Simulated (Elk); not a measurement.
**Second-order optical response of GaAs**

Aim: the second-order susceptibility of GaAs, which has no centre of inversion.

Program: Elk 11.2.3 (patched build). Level of theory: DFT, PBE, all-electron APW+lo, Dirac cores, scalar-relativistic bands, independent-particle optical response without local fields. Results are calculated unless marked as measured.

## 1. The starting structure

The structure is cubic, space group F-43m (No. 216). The conventional cell has a = 5.654 Å, b = 5.654 Å, c = 5.654 Å, α = 90.00°, β = 90.00°, γ = 90.00°. As has 4 Ga at 2.45 Å nearest. Nearest to Ga lie 4 As at 2.45 Å. Farther neighbours are not listed.

## 2. Ground state

The self-consistent density comes first; it also tells whether there is a gap, which decides the occupations and the need for a Drude term.

This step: DFT, PBE, all-electron APW+lo, Dirac cores, scalar-relativistic bands, ground state (Elk 11.2.3 (patched build)).

The input, elk.in:

```
tasks
  0
  120

xctype
  20

nempty
  8

lorbcnd
  .true.

rgkmax
  7.0

swidth
  0.0018375

maxscl
  100

epsengy
  1e-05

sppath
  './'

avec
  0.0000000000 5.3419722954 5.3419722954
  5.3419722954 0.0000000000 5.3419722954
  5.3419722954 5.3419722954 0.0000000000

atoms
  2
  'As.in'
  1
  0.7500000000 0.7500000000 0.7500000000   0.000 0.000 0.000
  'Ga.in'
  1
  0.0000000000 0.0000000000 0.0000000000   0.000 0.000 0.000

ngridk
  8 8 8
```

Command:

```sh
OMP_NUM_THREADS=2 elk
```

Numbers of over 12 decimals in the logs are rounded to 6 here.

Log:

```text
┌─────────────────────────┐
│ Elk code version 11.2.3 │
└─────────────────────────┘

All units are atomic (Hartree, Bohr, etc.)

┌─────────────────────────────────────────────────┐
│ Ground-state run starting from atomic densities │
└─────────────────────────────────────────────────┘

Lattice vectors :
   0.000000000       5.341972295       5.341972295
   5.341972295       0.000000000       5.341972295
   5.341972295       5.341972295       0.000000000

Reciprocal lattice vectors :
 -0.5880960214      0.5880960214      0.5880960214
[...]
species : 1 (As)
   atom 1                    :    31.27862593     (  0.2836728890E-03)
  species : 2 (Ga)
   atom 1                    :    29.48940514     (  0.1356637284E-02)
 total in muffin-tins        :    60.76803107
 total calculated charge     :    63.99831037
 total charge                :    64.00000000
 error                       :   0.1689630381E-02

┌──────────────────────────────┐
│ Self-consistent loop stopped │
└──────────────────────────────┘

Warning : core states of species 1 leak from the muffin-tin :   0.2836728890E-03

Warning : core states of species 2 leak from the muffin-tin :   0.1356637284E-02

Wrote STATE.OUT
[key lines of the parts left out:]
total energy                :     -4205.2360559175
```

Elapsed: 21 s, on 2 threads of Arm Neoverse V1, shared host; peak memory 0.06 GiB.

Numbers from this step:

| Quantity | Value |
| --- | --- |
| total energy | -4205 Ha |
| Fermi energy | 5.072 eV |
| DOS at the Fermi level | 0.001575 states/eV/cell |
| gap on the k-mesh | 0.5164 eV |
| direct gap on the mesh | 0.5164 eV |

There is a gap, 0.52 eV on this mesh (points off the mesh can give less).

## 3. Independent particles

The spectrum is a sum over vertical transitions between filled and empty bands at the fixed density, so many empty bands are needed.

This step: DFT, PBE, all-electron APW+lo, Dirac cores, scalar-relativistic bands, independent-particle optical response without local fields (Elk 11.2.3 (patched build)).

Edit elk.in of step 2 so:

```diff
@@ -1,4 +1,6 @@
 tasks
-  0
-  120
+  121
+
+optcomp
+  1 1
 
@@ -17,9 +19,7 @@
 swidth
-  0.0018375
+  0.0036749
 
-maxscl
-  100
-
-epsengy
-  1e-05
+wplot
+  400 100 0
+  0.0 0.55124
```

Command:

```sh
OMP_NUM_THREADS=2 elk
```

Log:

```text
┌─────────────────────────────────┐
│ Elk code version 11.2.3 started │
└─────────────────────────────────┘

Info(readinput): the functional depends on the density's gradient
 muffin-tin radial points multiplied by    2.00000
 (not where nrmtscf is given)

┌────────────────────┐
│ Current task : 121 │
└────────────────────┘
Info(checkmt): changed muffin-tin radius of species 1 (As) from   2.4000 to   2.2881
Info(checkmt): changed muffin-tin radius of species 2 (Ga) from   2.4000 to   2.2881

Info(findsymcrys): atomic basis shift (lattice) :
  0.2500000000      0.2500000000      0.2500000000
See GEOMETRY.OUT for new atomic positions

Info(dielectric):
 dielectric tensor written to EPSILON_ij.OUT
 optical conductivity written to SIGMA_ij.OUT
 for components
  i = 1, j = 1

┌──────────────────┐
│ Elk code stopped │
└──────────────────┘
```

Run time: 1.1 s. Hardware: 2 threads; peak memory 0.03 GiB.

This step gave:

- electronic dielectric constant ε∞, mean over x, y and z (by symmetry where fewer were run): 28.86

The Im ε, E ∥ x has structure finer than the step of the table below, so its rows give means over 0.25 eV, whole bins alone (the curve runs from 0 to 15.0 eV). Peaks (eV: height): 0.525: 36.9, 1.837: 18.1, 2.138: 34.3, 3.038: 16.3, 3.675: 25.0, 4.200: 35.9, 5.700: 21.3.

Sum at mesh points, not converged in k; values under the direct gap are tails of Lorentzian lines. The Im ε, E ∥ x by photon energy; means over each step:

| photon energy (eV) | Im ε, E ∥ x |
| --- | --- |
| 0.25 | 4.94 |
| 0.50 | 26.2 |
| 0.75 | 7.31 |
| 1.00 | 2.03 |
| 1.25 | 1.59 |
| 1.50 | 2.77 |
| 1.75 | 11.7 |
| 2.00 | 19.1 |
| 2.25 | 19.2 |
| 2.50 | 8.93 |
| 2.75 | 6.20 |
| 3.00 | 12.4 |
| 3.25 | 12.7 |
| 3.50 | 15.6 |
| 3.75 | 20.4 |
| 4.00 | 18.8 |
| 4.25 | 30.4 |
| 4.50 | 13.6 |
| 4.75 | 11.8 |
| 5.00 | 9.04 |
| 5.25 | 7.76 |
| 5.50 | 12.2 |
| 5.75 | 18.3 |
| 6.00 | 9.09 |
| 6.25 | 5.11 |
| 6.50 | 4.04 |
| 6.75 | 5.41 |
| 7.00 | 3.61 |
| 7.25 | 3.38 |
| 7.50 | 2.78 |
| 7.75 | 1.81 |
| 8.00 | 1.81 |
| 8.25 | 2.46 |
| 8.50 | 2.92 |
| 8.75 | 2.34 |
| 9.00 | 2.33 |
| 9.25 | 1.97 |
| 9.50 | 1.98 |
| 9.75 | 1.48 |
| 10.00 | 1.17 |
| 10.25 | 0.755 |
| 10.50 | 0.594 |
| 10.75 | 0.559 |
| 11.00 | 0.969 |
| 11.25 | 1.24 |
| 11.50 | 1.37 |
| 11.75 | 0.646 |
| 12.00 | 0.420 |
| 12.25 | 0.373 |
| 12.50 | 0.440 |
| 12.75 | 0.478 |
| 13.00 | 0.513 |
| 13.25 | 0.550 |
| 13.50 | 0.395 |
| 13.75 | 0.335 |
| 14.00 | 0.435 |
| 14.25 | 0.325 |
| 14.50 | 0.220 |
| 14.75 | 0.303 |

## 4. Second-harmonic generation with scissors of 1 eV

χ(2) couples two photons to one and vanishes in a crystal with a centre of inversion.

This step: DFT, PBE, all-electron APW+lo, Dirac cores, scalar-relativistic bands, independent-particle second-harmonic generation (Elk 11.2.3 (patched build)).

Edit elk.in of step 3 so:

```diff
@@ -1,6 +1,6 @@
 tasks
-  121
+  125
 
 optcomp
-  1 1
+  1 2 3
 
@@ -22,4 +22,7 @@
 wplot
-  400 100 0
-  0.0 0.55124
+  240 100 0
+  0.0 0.2205
+
+scissor
+  0.036749
```

Command:

```sh
OMP_NUM_THREADS=2 elk
```

Log:

```text
┌─────────────────────────────────┐
│ Elk code version 11.2.3 started │
└─────────────────────────────────┘

Info(readinput): the functional depends on the density's gradient
 muffin-tin radial points multiplied by    2.00000
 (not where nrmtscf is given)

┌────────────────────┐
│ Current task : 125 │
└────────────────────┘
Info(checkmt): changed muffin-tin radius of species 1 (As) from   2.4000 to   2.2881
Info(checkmt): changed muffin-tin radius of species 2 (Ga) from   2.4000 to   2.2881

Info(findsymcrys): atomic basis shift (lattice) :
  0.2500000000      0.2500000000      0.2500000000
See GEOMETRY.OUT for new atomic positions

Info(nonlinopt):
 Following the convention in Phys. Rev. B 48, 11705 (1993) and
 Phys. Rev. B 53, 10751 (1996), the second-order response
 functions χ_II(-2ω;ω,ω), η_II(-2ω;ω,ω) and i/2ω σ_II(-2ω;ω,ω)
 were written to the files CHI_II_2WWW_abc.OUT,
 ETA_II_2WWW_abc.OUT and SIGMA_II_2WWW_abc.OUT, respectively

 The total second-order response function χ(-2ω;ω,ω) was
 written to the file CHI_2WWW_abc.OUT

 This was done for Cartesian components :
  a = 1, b = 2, c = 3

┌──────────────────┐
│ Elk code stopped │
└──────────────────┘
```

Wall time 1.2 s (2 threads); peak memory 0.03 GiB.

Numbers from this step:

| Quantity | Value |
| --- | --- |
| largest chi(2) component at low energy | 256.8 pm/V |
| largest chi(2) at a resonance | 849.4 pm/V |

Sum at mesh points, not converged in k. |χ(2)(−2ω;ω,ω)|, xyz against pump photon energy:

| pump photon energy (eV) | \|χ(2)(−2ω;ω,ω)\|, xyz (pm/V) |
| --- | --- |
| 0.2 | 272 |
| 0.4 | 335 |
| 0.6 | 541 |
| 0.8 | 737 |
| 1.0 | 218 |
| 1.2 | 85.3 |
| 1.4 | 252 |
| 1.6 | 171 |
| 1.8 | 263 |
| 2.0 | 353 |
| 2.2 | 299 |
| 2.4 | 571 |
| 2.6 | 723 |
| 2.8 | 559 |
| 3.0 | 582 |
| 3.2 | 553 |
| 3.4 | 77.2 |
| 3.6 | 99.2 |
| 3.8 | 192 |
| 4.0 | 104 |
| 4.2 | 90.9 |
| 4.4 | 78.9 |
| 4.6 | 95.6 |
| 4.8 | 137 |
| 5.0 | 155 |
| 5.2 | 125 |
| 5.4 | 37.3 |
| 5.6 | 29.4 |
| 5.8 | 37.7 |

## 5. Results

| Quantity | Value |
| --- | --- |
| electronic dielectric constant ε∞, mean over x, y and z (by symmetry where fewer were run) (independent particles) | 28.9 |
| largest chi(2) component at low energy (second-harmonic generation with scissors of 1 eV, xyz) | 257 pm/V |

In words: The largest component at low energy is 257 pm/V with a scissors shift of 1 eV; the highest resonance of the components run reaches 849 pm/V on the program's fine grid, a height that hangs on mesh and broadening. Excitons and phonon-assisted transitions are missing, and so are local fields; PBE gaps are as a rule too small, which pulls the onset down and ε∞ up. In the base run the sum runs over mesh points 0.24 Å⁻¹ apart with no interpolation, so peaks are partly noise of the mesh; over so small a direct gap single mesh points weigh heavily, so ε∞, n and their changes from run to run can be far off. These are independent-particle sums without local fields or excitons; the scissors shift is typed, and χ(2) falls as the gap grows. Second-order sums converge slowly in k, and this mesh is coarse, so single components can be off by a large factor. Besides steps told in other documents, this task had 1 step that the program refused or didn't finish; those not told in a step above aren't shown.

[Machine, clock and banner lines and Python warnings are left out of the logs.]

[Logs are printed without paths, hosts, clocks, repeated set-up lines and the standing remarks that a program may print on its own settings, such as how far it seeks lower states.]

[Hosts, paths, dates, database ids (printed as entryN), source tags and the programs' standing remarks are cut or masked in the printed files.]
